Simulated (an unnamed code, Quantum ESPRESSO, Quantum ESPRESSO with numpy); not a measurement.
## Ca2Ge: Seebeck coefficient, 300 K against n-type doping, fitted and tested on a withheld row

System: Ca2Ge, 2 Ca and 1 Ge in the cell, space group Fm-3m. Cell as run: a = 4.957, b = 4.957, c = 4.957 Å, angles 60.0, 60.0, 60.0°, 3 atoms.

Method: DFT LDA, scalar-relativistic, plane waves, PseudoDojo norm-conserving pseudopotentials (Quantum ESPRESSO 7.5 and the unnamed code). Semilocal functionals usually give gaps that are too small, and light masses that are too light along with them. Spin–orbit coupling is left out, which can shift and split bands of the heavier elements. The cutoff lies under the value recommended for these files.

Boltzmann transport in rigid bands with a constant relaxation time, without phonon drag. Mean of the diagonal.

The table, with one value held back:

```csv
n-type doping (cm⁻³),"Seebeck coefficient, 300 K (μV/K)"
1.000e17,-648.1
1.000e18,?
3.000e18,-387.2
1.000e19,-286.5
3.000e19,-200.1
1.000e20,-120.2
3.000e20,-70.1
1.000e21,-38.5
```

**Question.** Fit the rows given and predict the Seebeck coefficient, 300 K at n-type doping = 1.000e18 cm⁻³.

**Law.** For a non-degenerate semiconductor the Seebeck coefficient moves by (k/e) ln 10 = 198 μV/K for each decade of carriers, a straight line in log10 n. Only rows with |S| over 200 μV/K (a picked bound, near the onset of degeneracy) and past any maximum of |S| are used. In symbols, S = c0 + c1 log10 n, with Seebeck coefficient, 300 K in μV/K.

**Fit.** Least squares on 4 rows: the means are 18.4885 for log10 n and -380.475 for the value; the sums about the means are Sxx = 3.45453 and Sxy = 624.806. So c1 = Sxy/Sxx = 180.866 and c0 = -380.475 − c1 × 18.4885 = -3724.41.

```csv
n-type doping (cm⁻³),log10 n,computed,fit,computed − fit
1.000e17,17,-648.1,-649.69,1.59
3.000e18,18.477,-387.2,-382.55,-4.65
1.000e19,19,-286.5,-287.96,1.46
3.000e19,19.477,-200.1,-201.68,1.58
```

The slope is 181 μV/K a decade, 91 % of the non-degenerate 198.

**Prediction.** At n-type doping = 1.000e18 cm⁻³, log10 n = 18, so the law predicts -468.82 μV/K. The computed value is -480.7 μV/K, 11.88 below the prediction (2.5 % of it). The row lies between fitted rows, so this is an interpolation. The miss is 4.4 times the rms residual of the fit, 2.68.

So the prediction fails: the law follows the fitted rows but not this one.

Measured cost of this study's runs, whether or not they are used above (Quantum ESPRESSO's pw.x, LDA, Ca2Ge, 3 atoms, cutoff 78 Ry), all on 4 MPI ranks of Arm Neoverse V2, shared host:

| run | k-mesh | dense mesh | runs | wall time |
| --- | --- | --- | --- | --- |
| SCF | 4×4×4 | – | 1 | 5.9 s |
| cell relaxation | 8×8×8 | – | 1 | 2.4 min |
| SCF | 8×8×8 | – | 1 | 30 s |
| states at fixed density | 14×14×14 | 14×14×14 | 1 | 77 s |
| bands at fixed density | – | – | 2 | 40 s to 2.2 min each |

Each time is that of one step. Some steps read the files of earlier runs, which need not all be listed here.

[Launcher and loader lines and one remark on files are left out of these logs.]

[Logs are printed without paths, hosts, clocks, repeated set-up lines and the standing remarks that a program may print on its own settings, such as how far it seeks lower states.]

[Hosts, paths, dates, database ids (printed as entryN), source tags and the programs' standing remarks are cut or masked in the printed files.]
